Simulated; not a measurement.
# λ, α²F and ρ(T) of CrPdO2 (R-3m), part 2 of 2

Question: is the lattice of CrPdO2 (R-3m) stable, and if so, what are its coupling constant and resistivity?

DFT PBEsol, scalar-relativistic, plane waves, PAW.

So far, resistivity at 300 K (μΩ cm): step 5 (coupling and resistivity: q 2×2×2, k 6×6×6, scattering …) 34.8. The relaxed cell has a = 2.919, c = 17.927 Å (conventional setting).

## 6. Coupling and resistivity: q 3×3×3, k 9×9×9, scattering 12×12×12

The next rung changes the q mesh, which sets the reach of the force constants and couplings; the k mesh of the density and its response.

File input.yaml:

```yaml
crystal:
  lattice:
    - [1.4593995471, 0.8425847214, 5.9758005067]
    - [-1.4593995471, 0.8425847214, 5.9758005067]
    - [0.0, -1.6851694428, 5.9758005067]
  atoms:
    - { symbol: Cr, position: [0.5, 0.5, 0.5], spin: 2.48 }
    - { symbol: Pd, position: [0.0, 0.0, 0.0] }
    - { symbol: O, position: [0.8884321923, 0.8884321923, 0.8884321923] }
    - { symbol: O, position: [0.1115678077, 0.1115678077, 0.1115678077] }
kpoints:
  mp_grid: { grid: [9, 9, 9] }
hamiltonian:
  xc: pbesol
scf:
  occupations: { method: gaussian, width: 0.15 }
output:
  eigenvalues: true
  populations: true
magnetization:
  spin_polarized: true
phonons:
  method: dfpt
  qmesh: [3, 3, 3]
  temperatures: { t_max: 1000, t_step: 50 }
  qpath:
    path:
      - [[0.0, 0.0, 0.0], [0.5, 0.5, 0.5], [0.82007943, 0.17992057, 0.5]]
      - [[0.5, -0.17992057, 0.17992057], [0.5, 0.0, 0.0], [0.0, 0.0, 0.0], [0.33996028, -0.33996028, 0.0]]
      - [[0.66003972, 0.0, 0.33996028], [0.5, 0.0, 0.5], [0.0, 0.0, 0.0]]
    npoints: 10
  electrical_resistivity:
    mesh: [12, 12, 12]
    temperatures: [20.0, 50.0, 80.0, 100.0, 150.0, 200.0, 273.0, 300.0, 400.0, 500.0, 600.0, 800.0]
```

Started as:

```
dft run input.yaml --threads 4 --pin off --max-ram 16384MiB --backend cpu --events-out ev --progress --plain --runs-dir out
```

Elapsed: 63 min, on 4 threads of Arm Neoverse V1, shared host; peak memory 4.5 GiB; 4.1 h of CPU time.

This step gave:

```
magnetization                                     : 2.834 μB
absolute magnetization                            : 2.901 μB
site moments                                      : 2.258, 0.01237, 0.009369, 0.009369 μB
zero point energy                                 : 0.2737 eV/cell
highest frequency, solved or plainly interpolated : 664.3 cm⁻¹
Debye temperature (second moment)                 : 767 K
resistivity at 300 K                              : 33.7 μΩ cm, mean of the axes
resistivity times mean free path                  : 16.79, 16.79, 80.96 × 10⁻¹⁶ Ω m² (xx, yy, zz)
coupling constant λ, spin up                      : 0.2395
coupling constant λ, spin down                    : 0.1015
log mean phonon energy ħω_log, spin up            : 41.4 meV
log mean phonon energy ħω_log, spin down          : 26.44 meV
density of states at the Fermi level, spin up     : 0.8244 states/eV a spin and cell
density of states at the Fermi level, spin down   : 0.4081 states/eV a spin and cell
transport coupling constant λ_tr, spin up         : 0.1781, 0.1781, 0.2712 (xx, yy, zz)
transport coupling constant λ_tr, spin down       : 0.1078, 0.1078, 0.1126 (xx, yy, zz)
```

Solved on the 3×3×3 mesh alone; all other wavevectors are interpolated. The phonon branches at the labelled points (cm⁻¹):

| point | branch 1 | branch 2 | branch 3 | branch 4 | branch 9 | branch 10 | branch 11 | branch 12 |
| --- | --- | --- | --- | --- | --- | --- | --- | --- |
| Γ | 0 | 0 | 0 | 147 | 526 | 526 | 630 | 648 |
| halfway | 36 | 36 | 113 | 129 | 516 | 516 | 619 | 658 |
| T | 65 | 65 | 99 | 99 | 498 | 498 | 612 | 664 |
| halfway | 111 | 118 | 168 | 186 | 500 | 534 | 600 | 651 |
| H2 | 125 | 135 | 188 | 214 | 506 | 536 | 595 | 622 |
| jump to H0 | 125 | 135 | 188 | 214 | 506 | 536 | 595 | 622 |
| halfway | 118 | 145 | 189 | 209 | 498 | 531 | 608 | 615 |
| L | 113 | 149 | 192 | 210 | 489 | 524 | 616 | 617 |
| halfway | 90 | 101 | 123 | 187 | 507 | 553 | 618 | 632 |
| Γ | 0 | 0 | 0 | 147 | 526 | 526 | 630 | 648 |
| halfway | 95 | 115 | 129 | 212 | 511 | 555 | 616 | 625 |
| S0 | 125 | 136 | 188 | 214 | 511 | 535 | 596 | 621 |
| jump to S2 | 125 | 136 | 188 | 214 | 511 | 535 | 596 | 621 |
| halfway | 120 | 128 | 179 | 230 | 502 | 530 | 591 | 633 |
| F | 110 | 128 | 175 | 238 | 503 | 520 | 594 | 639 |
| halfway | 88 | 98 | 135 | 189 | 515 | 547 | 610 | 641 |
| Γ | 0 | 0 | 0 | 147 | 526 | 526 | 630 | 648 |

One curve a spin channel. The Eliashberg function α²F by phonon energy:

| phonon energy (meV) | α²F up | α²F tr up | α²F down | α²F tr down |
| --- | --- | --- | --- | --- |
| 5 | 4.5e-4 | 2.5e-4 | 9.1e-4 | 2.5e-4 |
| 10 | 0.00385 | 0.00315 | 0.00598 | 0.00513 |
| 15 | 0.0519 | 0.0823 | 0.0910 | 0.121 |
| 20 | 0.0180 | 0.0165 | 0.00449 | 0.00431 |
| 25 | 0.00369 | 0.00352 | 0.00217 | 0.00187 |
| 30 | 0.0621 | 0.0709 | 0.00807 | 0.00830 |
| 35 | 0.0354 | 0.0518 | 0.00727 | 0.00785 |
| 40 | 0.00993 | 0.0084 | 0.00287 | 0.00237 |
| 45 | 0.0259 | 0.0158 | 0.00209 | 0.00209 |
| 50 | 0.0741 | 0.0479 | 0.00386 | 0.00510 |
| 55 | 0.00770 | 0.00975 | 0.00224 | 0.00175 |
| 60 | 0.125 | 0.117 | 0.0538 | 0.0418 |
| 65 | 0.216 | 0.130 | 0.0356 | 0.0332 |
| 70 | 0 | 0 | 0 | 0 |
| 75 | 0.229 | 0.146 | 0.184 | 0.177 |
| 80 | 0.186 | 0.0828 | 0.0153 | 0.0108 |

Resistivity, by row:

| T (K) | ρ_xx (μΩ cm) | ρ_yy | ρ_zz | ρ by Ziman's lowest order, mean | ρ by relaxation times, mean | within 2 % of the coarser mesh |
| --- | --- | --- | --- | --- | --- | --- |
| 20 | 0.002831 | 0.002831 | 0.0474 | 0.0358 | 0.02352 | no |
| 50 | 0.2657 | 0.2657 | 2.403 | 1.361 | 0.9865 | no |
| 80 | 0.9707 | 0.9707 | 8.373 | 4.119 | 3.395 | no |
| 100 | 1.537 | 1.537 | 13.26 | 6.291 | 5.352 | no |
| 150 | 3.083 | 3.083 | 27.57 | 12.68 | 11 | no |
| 200 | 4.746 | 4.746 | 44.82 | 20.34 | 17.66 | no |
| 273 | 7.228 | 7.228 | 73.6 | 33.08 | 28.55 | no |
| 300 | 8.134 | 8.134 | 84.82 | 38.13 | 32.76 | no |
| 400 | 11.4 | 11.4 | 127.4 | 58.11 | 48.6 | no |
| 500 | 14.58 | 14.58 | 170.7 | 80.06 | 64.63 | no |
| 600 | 17.72 | 17.72 | 214.3 | 103.8 | 80.76 | no |
| 800 | 24.06 | 24.06 | 302.3 | 154.2 | 113.3 | no |

Some points of the scattering mesh along the symmetry lines, up to three branches each (those of largest λ), at most 39 rows; the frequencies are those of the scattering step, which can differ from the solved and plainly interpolated ones; single rows converge slowly. Mode couplings:

| q1 | q2 | q3 | branch | ħω (meV) | λ_q | half width (meV) |
| --- | --- | --- | --- | --- | --- | --- |
| 0.3333 | 0.3333 | 0.3333 | 1 | 5.96 | 0.00773 | 5.32e-4 |
| 0.3333 | 0.3333 | 0.3333 | 2 | 5.96 | 0.00773 | 5.32e-4 |
| 0.3333 | 0.3333 | 0.3333 | 11 | 76.28 | 0.0129 | 0.145 |
| 0.4167 | 0 | 0 | 6 | 49.51 | 0.0839 | 0.398 |
| 0.4167 | 0 | 0 | 10 | 66.5 | 0.249 | 2.14 |
| 0.4167 | 0 | 0 | 12 | 76.77 | 0.141 | 1.61 |
| 0.0833 | 0 | 0 | 3 | 7.49 | 0.0453 | 0.00492 |
| 0.0833 | 0 | 0 | 10 | 65.87 | 0.0265 | 0.223 |
| 0.0833 | 0 | 0 | 12 | 80.12 | 0.0886 | 1.1 |
| 0.3333 | 0 | 0.3333 | 2 | 14.44 | 0.0369 | 0.0149 |
| 0.3333 | 0 | 0.3333 | 5 | 30.69 | 0.0351 | 0.0641 |
| 0.3333 | 0 | 0.3333 | 11 | 74.53 | 0.0152 | 0.164 |

Largest shares of lambda; single rows converge slowly. Strongest modes:

| q1 | q2 | q3 | star | branch | ħω (meV) | λ_q | half width (meV) |
| --- | --- | --- | --- | --- | --- | --- | --- |
| 0.08333 | 0.08333 | -0.5 | 6 | 10 | 65.83 | 0.4874 | 4.089 |
| 0 | 0.08333 | 0.4167 | 12 | 10 | 67.23 | 0.2421 | 2.119 |
| 0 | 0.1667 | -0.25 | 12 | 12 | 76.56 | 0.2103 | 2.386 |
| 0.08333 | 0.1667 | -0.4167 | 12 | 10 | 64.84 | 0.1755 | 1.429 |
| 0 | 0.08333 | -0.3333 | 12 | 10 | 67.73 | 0.1637 | 1.453 |
| 0 | 0.1667 | -0.1667 | 6 | 12 | 77.56 | 0.3151 | 3.67 |
| 0.08333 | 0.3333 | -0.08333 | 12 | 10 | 68.15 | 0.1571 | 1.412 |
| 0 | 0.08333 | -0.5 | 12 | 10 | 65.41 | 0.157 | 1.3 |

300 K. Table of cumulative share of the conductivity by mean free path:

| mean free path (nm) | along x | along z |
| --- | --- | --- |
| 2.00 | 0.00223 | 0.0527 |
| 2.24 | 0.00276 | 0.0696 |
| 2.51 | 0.00327 | 0.0858 |
| 2.82 | 0.00388 | 0.105 |
| 3.16 | 0.00447 | 0.115 |
| 3.55 | 0.00526 | 0.125 |
| 3.98 | 0.00617 | 0.134 |
| 4.47 | 0.00714 | 0.142 |
| 5.01 | 0.00843 | 0.152 |
| 5.62 | 0.00999 | 0.158 |
| 6.31 | 0.0122 | 0.166 |
| 7.08 | 0.0147 | 0.170 |
| 7.94 | 0.0183 | 0.176 |
| 8.91 | 0.0237 | 0.186 |
| 10 | 0.0321 | 0.201 |
| 11.2 | 0.0444 | 0.232 |
| 12.6 | 0.0602 | 0.271 |
| 14.1 | 0.0843 | 0.305 |
| 15.8 | 0.123 | 0.337 |
| 17.8 | 0.181 | 0.380 |
| 19.9 | 0.283 | 0.450 |
| 22.4 | 0.413 | 0.545 |
| 25.1 | 0.535 | 0.612 |
| 28.2 | 0.689 | 0.722 |
| 31.6 | 0.859 | 0.861 |
| 35.5 | 0.980 | 0.973 |

Resistivity by mesh:

| mesh | T (K) | mean rho (μΩ cm) |
| --- | --- | --- |
| 12x12x12 | 20 | 0.01769 |
| 12x12x12 | 300 | 33.7 |
| 12x12x12 | 800 | 116.8 |
| 6x6x6 | 20 | 0.01434 |
| 6x6x6 | 300 | 40.11 |
| 6x6x6 | 800 | 144.8 |
| 3x3x3 | 20 | 0.01043 |
| 3x3x3 | 300 | 59.67 |
| 3x3x3 | 800 | 179.9 |

No LO-TO term; unit eigenvectors of the mass-weighted matrix. The modes at Γ (shares of kinetic energy by element, %):

| mode | frequency (cm⁻¹) | symmetry | Cr % | Pd % | O % |
| --- | --- | --- | --- | --- | --- |
| 1 | 0.0 | unnamed | 27 | 56 | 17 |
| 2 | 0.0 | unnamed | 27 | 56 | 17 |
| 3 | 0.0 | unnamed | 27 | 56 | 17 |
| 4 | 146.9 | Eu | 43 | 43 | 13 |
| 5 | 146.9 | Eu | 43 | 43 | 13 |
| 6 | 304.9 | A2u | 57 | 39 | 3 |
| 7 | 466.1 | Eg | 0 | 0 | 100 |
| 8 | 466.1 | Eg | 0 | 0 | 100 |
| 9 | 525.9 | Eu | 29 | 1 | 70 |
| 10 | 525.9 | Eu | 29 | 1 | 70 |
| 11 | 630.2 | A2u | 15 | 5 | 80 |
| 12 | 648.4 | A1g | 0 | 0 | 100 |

Displacements in mode 4 (146.9 cm⁻¹), the largest set to 1:
```
Cr1 -0.11  1.00  0.00
Pd2  0.08 -0.70  0.00
O3  -0.08  0.70  0.00
O4  -0.08  0.70  0.00
```

Displacements in mode 12 (648.4 cm⁻¹), the largest set to 1:
```
Cr1  0.00  0.00  0.00
Pd2  0.00  0.00  0.00
O3   0.00  0.00  1.00
O4   0.00  0.00 -1.00
```

The modes has structure finer than the step of the table below, so its rows give means over 25 cm⁻¹, whole bins alone (the curve runs from -10 to 694 cm⁻¹). Peaks (cm⁻¹: height): Cr 233.6: 0.0238, 393.0: 0.00846, 508.2: 0.00794; O 503.7: 0.0448, 534.7: 0.0310, 601.2: 0.0372; Pd 114.0: 0.0471, 180.4: 0.0203.

Phonopy on the run's constants, 21x21x21 mesh, Gaussian sigma 5.0 cm⁻¹. The modes by wavenumber; means over each step; values in 1/cm⁻¹/cell:

| wavenumber (cm⁻¹) | Cr | O | Pd |
| --- | --- | --- | --- |
| 25 | 2.0e-4 | 1.2e-4 | 4.1e-4 |
| 50 | 7.1e-4 | 4.5e-4 | 0.00160 |
| 75 | 0.00141 | 9.2e-4 | 0.00482 |
| 100 | 0.00183 | 0.00136 | 0.0249 |
| 125 | 0.00352 | 0.00189 | 0.0379 |
| 150 | 0.00416 | 0.00202 | 0.0162 |
| 175 | 0.00560 | 0.00312 | 0.0162 |
| 200 | 0.00643 | 0.00226 | 0.00365 |
| 225 | 0.0206 | 0.00410 | 0.00362 |
| 250 | 0.0139 | 0.00326 | 0.00302 |
| 275 | 0.00764 | 0.00195 | 0.00239 |
| 300 | 0.00511 | 0.00148 | 0.00113 |
| 325 | 0.00344 | 0.00122 | 2.7e-4 |
| 350 | 0.00308 | 0.00115 | 1.9e-4 |
| 375 | 0.00553 | 0.00169 | 2.2e-4 |
| 400 | 0.00712 | 0.00207 | 2.4e-4 |
| 425 | 0.00279 | 0.00135 | 1.0e-4 |
| 450 | 0.00310 | 0.0181 | 6.6e-5 |
| 475 | 0.00441 | 0.0373 | 1.2e-4 |
| 500 | 0.00664 | 0.0417 | 2.7e-4 |
| 525 | 0.00578 | 0.0253 | 1.9e-4 |
| 550 | 0.00356 | 0.0129 | 9.4e-5 |
| 575 | 8.1e-5 | 0.00105 | 2.2e-6 |
| 600 | 0.00171 | 0.0291 | 3.3e-4 |
| 625 | 0.00146 | 0.0282 | 0.00123 |
| 650 | 2.2e-4 | 0.0153 | 7.2e-4 |
| 675 | 1.4e-6 | 8.6e-4 | 4.6e-5 |

By its own test the run is not converged in the mesh. λ = 0.194 and 33.7 μΩ cm at 300 K, against 0.0852 and 34.8 in the run with q 2×2×2, k 6×6×6, scattering 12×12×12 (+127.6 % and -3.1 %). The run's own test puts 147 % between its two finest meshes on the component of the resistivity at 300 K that moves most, more than that change; on the next coarser mesh the mean ρ changes by +2.6 % between the two runs, against -3.1 % on the finest. By the run's own test λ of one spin channel moves by 69 % between its two finest scattering meshes.

## 7. Summary of results

```yaml
run: PBEsol, q 3×3×3, k 9×9×9, scattering 12×12×12
coupling_constant_lambda: spin up: 0.239; spin down: 0.102
log_mean_phonon_energy_omega_log: spin up: 41.4 meV; spin down: 26.4 meV
states_at_the_fermi_level: spin up: 0.824 states/eV/spin/cell; spin down: 0.408 states/eV/spin/cell
resistivity_at_300_k: 8.13, 8.13, 84.8 μΩ cm (xx, yy, zz)
drude_plasma_energy: spin up: 2.65, 2.65, 0.604 eV (xx, yy, zz); spin down: 2.86, 2.86, 1.06 eV (xx, yy, zz)
resistivity_times_mean_free_path: 16.8, 16.8, 81.0 × 10⁻¹⁶ Ω m² (xx, yy, zz)
change_between_its_two_finest_scattering_meshes: λ 69 %, resistivity at 300 K 147 %
time_of_that_run: 63 min
```

What this shows: On the last rung that gave a resistivity at the base settings (q 3×3×3, k 9×9×9, scattering 12×12×12), CrPdO2 (R-3m) has λ = 0.19 and a phonon-limited resistivity of 33.7 μΩ cm at 300 K. The Sommerfeld coefficient follows from γ = (π²/3) k_B² N(E_F)(1 + λ) with both spins counted, 3.47 with the factor and 2.91 without (mJ/(mol K²), run with q 3×3×3, k 9×9×9, scattering 12×12×12). The coupling is weak (λ = 0.19), so phonons raise the electrons' mass at the Fermi surface by about 19 % in the mean of the spin channels, weighted by their densities of states, if this value holds on finer meshes. By the run's own test λ moves by 69 % between the two scattering meshes. Values of ρ(T) under 50 K rest on the softest modes, mostly interpolated ones, and are the least sure of the table. Conduction is anisotropic: the resistivity differs by a factor of 10 between the axes. The three lowest branches give 28 % of λ. By the run's own test, which takes the component that moves most, the resistivity at 300 K moves by 147 % between its two finest scattering meshes, so it is not converged. In the run quoted no mode is imaginary at the wavevectors of the 3×3×3 mesh; wavevectors off that mesh are interpolated. Only scattering by harmonic phonons counts; impurities, grain boundaries, magnons and spin disorder and thermal expansion are left out. The magnetic order is the one started from and need not be the ground state.

Computed beside measured:

| quantity | measured | q 2×2×2, fine 12×12×12 | q 3×3×3, fine 12×12×12 |
| --- | --- | --- | --- |
| in-plane resistivity at 295 K (computed: phonon part alone; the measured value holds the sample's residual resistivity) (μΩ cm) | 8.2 | 6.47 (-21.1 %) | 7.94 (-3.2 %) |
| Sommerfeld coefficient γ (per mole of PdCrO2) (mJ/(mol K²)) | 1.4 | 1.85 (+32.3 %) | 3.47 (+147.7 %) |

Measured values from arxiv:1504.08104 (2015) and arxiv:0903.5206 (2009).

How well it matches: For the in-plane resistivity at 295 K, of the levels listed nearest comes q 3×3×3, fine 12×12×12 (-3.2 %) and farthest q 2×2×2, fine 12×12×12 (-21.1 %). For the Sommerfeld coefficient γ, of the levels listed nearest comes q 2×2×2, fine 12×12×12 (+32.3 %) and farthest q 3×3×3, fine 12×12×12 (+147.7 %). The magnetic state of these runs (an ordered one) need not be that of the sample, so the match is not graded. Limits of convergence are named above.

[Logs are printed without paths, hosts, clocks, repeated set-up lines and the standing remarks that a program may print on its own settings, such as how far it seeks lower states.]

[Hosts, paths, dates, database ids (printed as entryN), source tags and the programs' standing remarks are cut or masked in the printed files.]
